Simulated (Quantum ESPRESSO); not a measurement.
## ZnCr2Se4: which magnetic order is lowest

Aim: find out which collinear order of ZnCr2Se4 costs least.

Main program and level: Quantum ESPRESSO 7.5; PBE with U = 3.5 eV on Cr d (ortho-atomic projectors); plane waves with GBRV 1.5 PBE potentials, no spin-orbit coupling.

## Step 1: Starting point

The structure is cubic, space group Fd-3m (No. 227). The conventional cell has a = 10.440 Å, b = 10.440 Å, c = 10.440 Å, α = 90.00°, β = 90.00°, γ = 90.00°. Nearest to Zn lie 4 Se at 2.44 Å. Nearest to Cr lie 6 Se at 2.51 Å. Se has 1 Zn at 2.44 Å and 3 Cr at 2.51 Å nearest. Farther neighbours and most contacts between anions are not listed.

The cell comes from the Crystallography Open Database.

## Step 2: Start 1: ferro ++++

The signs are those of the starting moments on the seeded atoms, the atoms that are given a moment.

File pw.in:

```
&CONTROL
  calculation = 'scf'
  prefix = 'pwscf'
  outdir = './tmp'
  pseudo_dir = './pseudo'
  disk_io = 'nowf'
  tprnfor = .true.
  tstress = .true.
/
&SYSTEM
  ibrav = 0
  celldm(1) = 8
  nat = 14
  ntyp = 3
  ecutwfc = 40
  ecutrho = 280
  nbnd = 97
  occupations = 'smearing'
  smearing = 'fd'
  degauss = 0.00367493
  nspin = 2
  starting_magnetization(1) = 0
  starting_magnetization(2) = 0.2143
  starting_magnetization(3) = 0
/
&ELECTRONS
  conv_thr = 2.8d-08
  electron_maxstep = 150
  mixing_beta = 0.3
/
ATOMIC_SPECIES
Zn     65.3800 zn_pbe_v1.uspp.F.UPF
Cr     51.9961 cr_pbe_v1.5.uspp.F.UPF
Se     78.9710 se_pbe_v1.uspp.F.UPF
CELL_PARAMETERS alat
   0.0000000000000    1.2330462963183    1.2330462963183
   1.2330462963183    0.0000000000000    1.2330462963183
   1.2330462963183    1.2330462963183    0.0000000000000
ATOMIC_POSITIONS crystal
Zn      0.0000000000    0.0000000000    0.0000000000
Zn      0.2500000000    0.2500000000    0.2500000000
Cr      0.6250000000    0.6250000000    0.6250000000
Cr      0.1250000000    0.6250000000    0.6250000000
Cr      0.6250000000    0.6250000000    0.1250000000
Cr      0.6250000000    0.1250000000    0.6250000000
Se      0.3849000000    0.3849000000    0.3849000000
Se      0.4047000000    0.8651000000    0.8651000000
Se      0.3849000000    0.3849000000    0.8453000000
Se      0.8651000000    0.4047000000    0.8651000000
Se      0.8453000000    0.3849000000    0.3849000000
Se      0.8651000000    0.8651000000    0.8651000000
Se      0.3849000000    0.8453000000    0.3849000000
Se      0.8651000000    0.8651000000    0.4047000000
K_POINTS automatic
6 6 6 0 0 0
HUBBARD {ortho-atomic}
U Cr-3d 3.5000
```

Launch:

```
> OMP_NUM_THREADS=1 mpirun -n 4 pw.x -nk 4 -in pw.in > pw.out
```

Log:

```text
Program PWSCF v.7.5 starts

     Message from routine setup:
     using ibrav=0 with symmetry is DISCOURAGED, use correct ibrav instead

     K-points division:     npool     =       4
     Subspace diagonalization in iterative solution of the eigenvalue problem:

     G-vector sticks info
     --------------------
     sticks:   dense  smooth     PW     G-vecs:    dense   smooth      PW
     Sum        3757    2149    595               151861    65547    9841

     Using Slab Decomposition

     bravais-lattice index     =            0
     lattice parameter (alat)  =       8.0000  a.u.
     unit-cell volume          =    1919.7210 (a.u.)^3
     number of atoms/cell      =           14
     number of atomic types    =            3
     number of electrons       =       144.00
     number of Kohn-Sham states=           97
     kinetic-energy cutoff     =      40.0000  Ry
     charge density cutoff     =     280.0000  Ry
     scf convergence threshold =      2.8E-08
     mixing beta               =       0.3000
     number of iterations used =            8  plain     mixing
     Exchange-correlation= SLA  PW   PBE  PBE
                           (   1   4   3   4   0   0   0)
     Hubbard projectors: ortho-atomic
     Hubbard parameters of DFT+U (Dudarev formulation) in eV:
     U(Cr-3d) =  3.5000

     Internal variables: lda_plus_u =T, lda_plus_u_kind = 0

     Internal variables: orbital_resolved =F, hub_pot_fix =F, apply_U = F

     celldm(1)=   8.000000  celldm(2)=   0.000000  celldm(3)=   0.000000
     celldm(4)=   0.000000  celldm(5)=   0.000000  celldm(6)=   0.000000

     crystal axes: (cart. coord. in units of alat)
               a(1) = (   0.000000   1.233046   1.233046 )
               a(2) = (   1.233046   0.000000   1.233046 )
               a(3) = (   1.233046   1.233046   0.000000 )

     reciprocal axes: (cart. coord. in units 2 pi/alat)
               b(1) = ( -0.405500  0.405500  0.405500 )
               b(2) = (  0.405500 -0.405500  0.405500 )
               b(3) = (  0.405500  0.405500 -0.405500 )

     PseudoPot. # 1 for Zn read from file:
     zn_pbe_v1.uspp.F.UPF
     Pseudo is Ultrasoft, Zval = 20.0
     Generated by new atomic code, or converted to UPF format
     Using radial grid of  943 points,  6 beta functions with:
                l(1) =   0
                l(2) =   0
                l(3) =   1
                l(4) =   1
                l(5) =   2
                l(6) =   2
     Q(r) pseudized with  8 coefficients,  rinner =    1.100   1.100   1.100
                                                       1.100   1.100

     PseudoPot. # 2 for Cr read from file:
     cr_pbe_v1.5.uspp.F.UPF
     Pseudo is Ultrasoft + core correction, Zval = 14.0
     Generated by new atomic code, or converted to UPF format
     Using radial grid of  857 points,  6 beta functions with:
                l(1) =   0
                l(2) =   0
                l(3) =   1
                l(4) =   1
                l(5) =   2
                l(6) =   2
     Q(r) pseudized with  8 coefficients,  rinner =    0.950   0.950   0.950
                                                       0.950   0.950

     PseudoPot. # 3 for Se read from file:
     se_pbe_v1.uspp.F.UPF
     Pseudo is Ultrasoft + core correction, Zval =  6.0
     Generated by new atomic code, or converted to UPF format
     Using radial grid of  877 points,  6 beta functions with:
                l(1) =   0
                l(2) =   0
                l(3) =   1
                l(4) =   1
                l(5) =   2
                l(6) =   2
     Q(r) pseudized with  8 coefficients,  rinner =    1.300   1.300   1.300
                                                       1.300   1.300

     atomic species   valence    mass     pseudopotential
     Zn               20.00    65.38000     Zn( 1.00)
     Cr               14.00    51.99610     Cr( 1.00)
     Se                6.00    78.97100     Se( 1.00)

     Starting magnetic structure
     atomic species   magnetization
     Zn              0.000
     Cr              0.214
     Se              0.000

     48 Sym. Ops., with inversion, found (24 have fractional translation)

   Cartesian axes

     site n.     atom                  positions (alat units)
         1        Zn     tau(   1) = (   0.0000000   0.0000000   0.0000000  )
         2        Zn     tau(   2) = (   0.6165231   0.6165231   0.6165231  )
         3        Cr     tau(   3) = (   1.5413079   1.5413079   1.5413079  )
         4        Cr     tau(   4) = (   1.5413079   0.9247847   0.9247847  )
         5        Cr     tau(   5) = (   0.9247847   0.9247847   1.5413079  )
         6        Cr     tau(   6) = (   0.9247847   1.5413079   0.9247847  )
         7        Se     tau(   7) = (   0.9491990   0.9491990   0.9491990  )
         8        Se     tau(   8) = (   2.1334167   1.5657222   1.5657222  )
         9        Se     tau(   9) = (   1.5168936   1.5168936   0.9491990  )
        10        Se     tau(  10) = (   1.5657222   2.1334167   1.5657222  )
        11        Se     tau(  11) = (   0.9491990   1.5168936   1.5168936  )
        12        Se     tau(  12) = (   2.1334167   2.1334167   2.1334167  )
        13        Se     tau(  13) = (   1.5168936   0.9491990   1.5168936  )
        14        Se     tau(  14) = (   1.5657222   1.5657222   2.1334167  )

     number of k points=    16  Fermi-Dirac smearing, width (Ry)=  0.0037
                       cart. coord. in units 2pi/alat
        k(    1) = (   0.0000000   0.0000000   0.0000000), wk =   0.0046296
        k(    2) = (   0.0675833   0.0675833  -0.0675833), wk =   0.0370370
        k(    3) = (   0.1351666   0.1351666  -0.1351666), wk =   0.0370370
        k(    4) = (  -0.2027499  -0.2027499   0.2027499), wk =   0.0185185
        k(    5) = (   0.1351666   0.0000000  -0.0000000), wk =   0.0277778
        [... 11 further k-points ...]

     Dense  grid:   151861 G-vectors     FFT dimensions: (  80,  80,  80)

     Smooth grid:    65547 G-vectors     FFT dimensions: (  60,  60,  60)

     Check: negative core charge=   -0.000002
     Generating pointlists ...
     new r_m :   0.2377 (alat units)  1.9015 (a.u.) for type    1
     new r_m :   0.2447 (alat units)  1.9573 (a.u.) for type    2
     new r_m :   0.2377 (alat units)  1.9015 (a.u.) for type    3

     Initial potential from superposition of free atoms

     starting charge     139.9991, renormalised to     144.0000

     negative rho (up, down):  3.000E-03 1.934E-03

     STARTING HUBBARD OCCUPATIONS:

     =================== HUBBARD OCCUPATIONS ===================
[...]
------------------------ ATOM    3 ------------------------
     Tr[ns(  3)] (up, down, total) =   4.90315  3.18747  8.09062
     Atomic magnetic moment for atom   3 =   1.71568
     [... lines left out ...]
     ------------------------ ATOM    4 ------------------------
     Tr[ns(  4)] (up, down, total) =   4.90315  3.18747  8.09062
     Atomic magnetic moment for atom   4 =   1.71568
     [... lines left out ...]
     ------------------------ ATOM    5 ------------------------
     Tr[ns(  5)] (up, down, total) =   4.90315  3.18747  8.09062
     Atomic magnetic moment for atom   5 =   1.71568
     [... lines left out ...]
     ------------------------ ATOM    6 ------------------------
     Tr[ns(  6)] (up, down, total) =   4.90315  3.18747  8.09062
     Atomic magnetic moment for atom   6 =   1.71568
     [... lines left out ...]
     Number of occupied Hubbard levels =   32.3625

     negative rho (up, down):  8.664E-04 1.643E-03

     total energy              =   -1862.88723429 Ry
     estimated scf accuracy    <     251.67378909 Ry

     total magnetization       =     8.00 Bohr mag/cell
     absolute magnetization    =     8.62 Bohr mag/cell

     iteration #  2     ecut=    40.00 Ry     beta= 0.30
     Davidson diagonalization with overlap
     ethr =  1.00E-02,  avg # of iterations =  4.3

     negative rho (up, down):  1.590E-03 2.239E-03

     total energy              =   -1965.93204553 Ry
     estimated scf accuracy    <     291.10714281 Ry

     total magnetization       =     0.44 Bohr mag/cell
     absolute magnetization    =     0.65 Bohr mag/cell

     iteration #  3     ecut=    40.00 Ry     beta= 0.30
     Davidson diagonalization with overlap
     ethr =  1.00E-02,  avg # of iterations =  5.8

     negative rho (up, down):  1.714E-03 2.829E-03

     total energy              =   -1974.46009373 Ry
     estimated scf accuracy    <      42.44345207 Ry

     total magnetization       =     6.13 Bohr mag/cell
     absolute magnetization    =     7.41 Bohr mag/cell

     [... further iterations left out ...]

     iteration # 14     ecut=    40.00 Ry     beta= 0.30
     Davidson diagonalization with overlap
     ethr =  2.83E-08,  avg # of iterations =  4.4

     negative rho (up, down):  0.000E+00 1.905E-02

     total energy              =   -1973.95280859 Ry
     estimated scf accuracy    <       0.00000845 Ry

     total magnetization       =    12.00 Bohr mag/cell
     absolute magnetization    =    15.56 Bohr mag/cell

     iteration # 15     ecut=    40.00 Ry     beta= 0.30
     Davidson diagonalization with overlap
     ethr =  5.86E-09,  avg # of iterations =  3.2

     negative rho (up, down):  0.000E+00 1.905E-02

     total energy              =   -1973.95281131 Ry
     estimated scf accuracy    <       0.00000075 Ry

     total magnetization       =    12.00 Bohr mag/cell
     absolute magnetization    =    15.56 Bohr mag/cell

     iteration # 16     ecut=    40.00 Ry     beta= 0.30
     Davidson diagonalization with overlap
     ethr =  5.19E-10,  avg # of iterations =  4.7

     negative rho (up, down):  0.000E+00 1.905E-02

     total energy              =   -1973.95281208 Ry
     estimated scf accuracy    <       0.00000008 Ry

     total magnetization       =    12.00 Bohr mag/cell
     absolute magnetization    =    15.56 Bohr mag/cell

     iteration # 17     ecut=    40.00 Ry     beta= 0.30
     Davidson diagonalization with overlap
     ethr =  5.88E-11,  avg # of iterations =  4.2

     negative rho (up, down):  0.000E+00 1.905E-02

     Magnetic moment per site  (integrated on atomic sphere of radius R)
     atom   1 (R=0.238)  charge= 18.3067  magn= -0.0041
     atom   2 (R=0.238)  charge= 18.3067  magn= -0.0041
     atom   3 (R=0.245)  charge= 12.0928  magn=  3.0776
     atom   4 (R=0.245)  charge= 12.0928  magn=  3.0776
     atom   5 (R=0.245)  charge= 12.0928  magn=  3.0776
     atom   6 (R=0.245)  charge= 12.0928  magn=  3.0776
     atom   7 (R=0.238)  charge=  3.6331  magn= -0.1435
     atom   8 (R=0.238)  charge=  3.6331  magn= -0.1435
     atom   9 (R=0.238)  charge=  3.6331  magn= -0.1435
     atom  10 (R=0.238)  charge=  3.6331  magn= -0.1435
     atom  11 (R=0.238)  charge=  3.6331  magn= -0.1435
     atom  12 (R=0.238)  charge=  3.6331  magn= -0.1435
     atom  13 (R=0.238)  charge=  3.6331  magn= -0.1435
     atom  14 (R=0.238)  charge=  3.6331  magn= -0.1435

     End of self-consistent calculation

     =================== HUBBARD OCCUPATIONS ===================
     ------------------------ ATOM    3 ------------------------
     Tr[ns(  3)] (up, down, total) =   3.92440  0.50339  4.42779
     Atomic magnetic moment for atom   3 =   3.42102
     [... lines left out ...]
     ------------------------ ATOM    4 ------------------------
     Tr[ns(  4)] (up, down, total) =   3.92440  0.50339  4.42779
     Atomic magnetic moment for atom   4 =   3.42102
     [... lines left out ...]
     ------------------------ ATOM    5 ------------------------
     Tr[ns(  5)] (up, down, total) =   3.92440  0.50339  4.42779
     Atomic magnetic moment for atom   5 =   3.42102
     [... lines left out ...]
     ------------------------ ATOM    6 ------------------------
     Tr[ns(  6)] (up, down, total) =   3.92440  0.50339  4.42779
     Atomic magnetic moment for atom   6 =   3.42102
     [... lines left out ...]
     Number of occupied Hubbard levels =   17.7112

     [... lines left out ...]
     the Fermi energy is     8.6711 ev

!    total energy              =   -1973.95281246 Ry
     estimated scf accuracy    <          7.6E-09 Ry
     smearing contrib. (-TS)   =      -0.00002949 Ry
     internal energy E=F+TS    =   -1973.95278297 Ry

     The total energy is F=E-TS. E is the sum of the following terms:
     one-electron contribution =   -1402.01868944 Ry
     hartree contribution      =     748.74407901 Ry
     xc contribution           =    -413.00676046 Ry
     ewald contribution        =    -908.17955328 Ry
     Hubbard energy            =       0.50814120 Ry

     total magnetization       =    12.00 Bohr mag/cell
     absolute magnetization    =    15.56 Bohr mag/cell

     convergence has been achieved in  17 iterations

     negative rho (up, down):  0.000E+00 1.905E-02

     Forces acting on atoms (cartesian axes, Ry/au):

     atom    1 type  1   force =     0.00000000   -0.00000000   -0.00000000
     atom    2 type  1   force =    -0.00000000    0.00000000    0.00000000
     atom    3 type  2   force =    -0.00000000    0.00000000    0.00000000
     atom    4 type  2   force =     0.00000000    0.00000000   -0.00000000
     atom    5 type  2   force =     0.00000000   -0.00000000    0.00000000
     atom    6 type  2   force =    -0.00000000   -0.00000000    0.00000000
     atom    7 type  3   force =    -0.00884201   -0.00884201   -0.00884201
     atom    8 type  3   force =     0.00884201   -0.00884201   -0.00884201
     atom    9 type  3   force =     0.00884201    0.00884201   -0.00884201
     atom   10 type  3   force =    -0.00884201    0.00884201   -0.00884201
     atom   11 type  3   force =    -0.00884201    0.00884201    0.00884201
     atom   12 type  3   force =     0.00884201    0.00884201    0.00884201
     atom   13 type  3   force =     0.00884201   -0.00884201    0.00884201
     atom   14 type  3   force =    -0.00884201   -0.00884201    0.00884201

     Total force =     0.043317     Total SCF correction =     0.000095

     Computing stress (Cartesian axis) and pressure

     negative rho (up, down):  0.000E+00 1.905E-02
          total   stress  (Ry/bohr**3)                   (kbar)     P=       62.41
   0.00042427  -0.00000000  -0.00000000           62.41       -0.00       -0.00
  -0.00000000   0.00042427  -0.00000000           -0.00       62.41       -0.00
  -0.00000000  -0.00000000   0.00042427           -0.00       -0.00       62.41

=------------------------------------------------------------------------------=
   JOB DONE.
=------------------------------------------------------------------------------=
```

Wall time 9.2 min (4 MPI ranks of Intel Xeon at 2.70GHz, shared host); peak memory 1.8 GiB; 37 min of CPU time.

Spin moment in the atom's sphere by atom:

```tsv
atom	spin moment in the atom's sphere (μB)
Zn1	0.00
Zn2	0.00
Cr3	3.08
Cr4	3.08
Cr5	3.08
Cr6	3.08
Se7	-0.14
Se8	-0.14
Se9	-0.14
Se10	-0.14
Se11	-0.14
Se12	-0.14
Se13	-0.14
Se14	-0.14
```

Read from the output:

```
smearing term TS       : 4.01e-4 eV
pressure               : 6.241 GPa
magnetization          : 12 μB
absolute magnetization : 15.56 μB
final state            : ferromagnetic
```

Spin density in the ac plane at fractional y = 0.385, with atoms of Se within 0.2 Å of it.

Values in units of 1e-2 e/Å³, 11 rows by 16 columns, each cell a mean:
```
-1.2 -0.3 -0.5 -1.5 -1.9 -0.5 -1.3 -1.8 -0.7 -0.2 -0.9 -2.9 -4.0 -2.3 -3.2 -3.3
-2.2 -0.1  0.5 -0.7 -3.2 -2.4 -7.0 -2.8 -2.5 -0.2  0.5 -0.7 -2.9 -3.0 -4.0 -2.8
-2.2  0.3  2.0  1.9 -0.4 -2.9 -3.0 -3.3 -3.4 -0.5  1.8  2.0  0.3 -2.0 -3.4 -3.9
-1.3  0.0  1.5  2.4  1.7  0.2 -1.0 -1.4 -1.1 -0.2  1.3  2.3  1.9  0.6 -0.9 -1.7
-0.3 -0.2  0.0 -0.1 -0.5 -0.8 -0.3  0.7  1.3  0.9  0.1 -0.5 -0.6 -0.4 -0.2 -0.3
-0.3 -0.2 -0.5 -1.6 -3.5 -3.3 -3.1 -1.6  0.7  1.2 -0.3 -2.8 -3.7 -3.1 -2.5 -1.0
-0.5 -0.1 -0.2 -0.7 -1.7 -1.4 -6.9 -3.1 -2.2 -0.1 -0.2 -2.5 -2.9 -6.6 -2.2 -1.4
-0.4  0.0  0.1  0.0 -0.3 -0.5 -1.4 -2.8 -3.4 -0.6  1.0  0.2 -2.4 -3.2 -1.8 -1.0
-0.5  0.0  0.1  0.2  0.1 -0.1 -0.8 -1.8 -1.7 -0.1  1.9  2.7  1.3 -0.7 -1.9 -1.5
-0.3 -0.1  0.0  0.1  0.1  0.0 -0.1 -0.3 -0.4 -0.1  0.7  1.5  1.5  0.7 -0.1 -0.4
-0.3 -0.2 -0.3 -0.4 -0.3 -0.3 -0.4 -0.3 -0.2 -0.3 -0.7 -1.3 -1.6 -1.7 -1.4 -0.8
```
Columns run along a (7.4 Å), rows up along c (7.4 Å). Atoms in or near the plane, at fractional coordinates: Se at (0.38, 0.38), Se at (0.38, 0.85), Se at (0.87, 0.87), Se at (0.85, 0.38).

Valence density in the ac plane at fractional y = 0.385, with atoms of Se within 0.2 Å of it. It is the smooth field of the valence electrons, not physical close to the nuclei.

Values in e/Å³, 11 rows by 16 columns, each cell a mean:
```
0.2 0.1 0.1 0.3 0.7 0.7 0.6 0.4 0.1 0.1 0.1 0.4 0.7 0.6 0.6 0.5
0.5 0.2 0.1 0.3 0.7 0.6 1.5 0.6 0.5 0.2 0.1 0.3 0.6 0.7 0.9 0.6
0.5 0.2 0.1 0.1 0.3 0.6 0.6 0.7 0.7 0.3 0.1 0.1 0.3 0.5 0.6 0.7
0.2 0.1 0.1 0.1 0.1 0.2 0.3 0.4 0.3 0.2 0.1 0.1 0.1 0.1 0.2 0.2
0.0 0.1 0.1 0.2 0.3 0.3 0.2 0.2 0.1 0.1 0.2 0.3 0.3 0.2 0.1 0.1
0.1 0.0 0.1 0.3 0.7 0.7 0.6 0.4 0.2 0.1 0.3 0.6 0.7 0.6 0.5 0.2
0.3 0.1 0.1 0.3 0.7 0.5 1.4 0.6 0.5 0.2 0.2 0.5 0.6 1.4 0.7 0.6
0.5 0.3 0.3 0.3 0.4 0.7 0.6 0.7 0.7 0.3 0.2 0.2 0.6 0.7 0.6 0.8
0.3 0.2 0.4 0.7 0.4 0.3 0.3 0.4 0.4 0.2 0.1 0.1 0.2 0.3 0.4 0.4
0.1 0.1 0.2 0.3 0.4 0.2 0.1 0.1 0.1 0.1 0.1 0.1 0.1 0.1 0.1 0.1
0.0 0.0 0.1 0.2 0.4 0.4 0.2 0.1 0.0 0.0 0.1 0.3 0.5 0.5 0.3 0.1
```
Columns run along a (7.4 Å), rows up along c (7.4 Å). Atoms in or near the plane, at fractional coordinates: Se at (0.38, 0.38), Se at (0.38, 0.85), Se at (0.87, 0.87), Se at (0.85, 0.38).

(Part 1 of 2 ends here.)

[Logs and program files are shortened in this print: banners, set-up blocks, solver, clock and traceback lines can be left out without a mark of their own.]

[Logs are printed without paths, hosts, clocks, repeated set-up lines and the standing remarks that a program may print on its own settings, such as how far it seeks lower states.]

[Hosts, paths, dates, database ids (printed as entryN), source tags and the programs' standing remarks are cut or masked in the printed files.]

[Where a cell is said to come from a database of computed structures, the database is the Materials Project.]
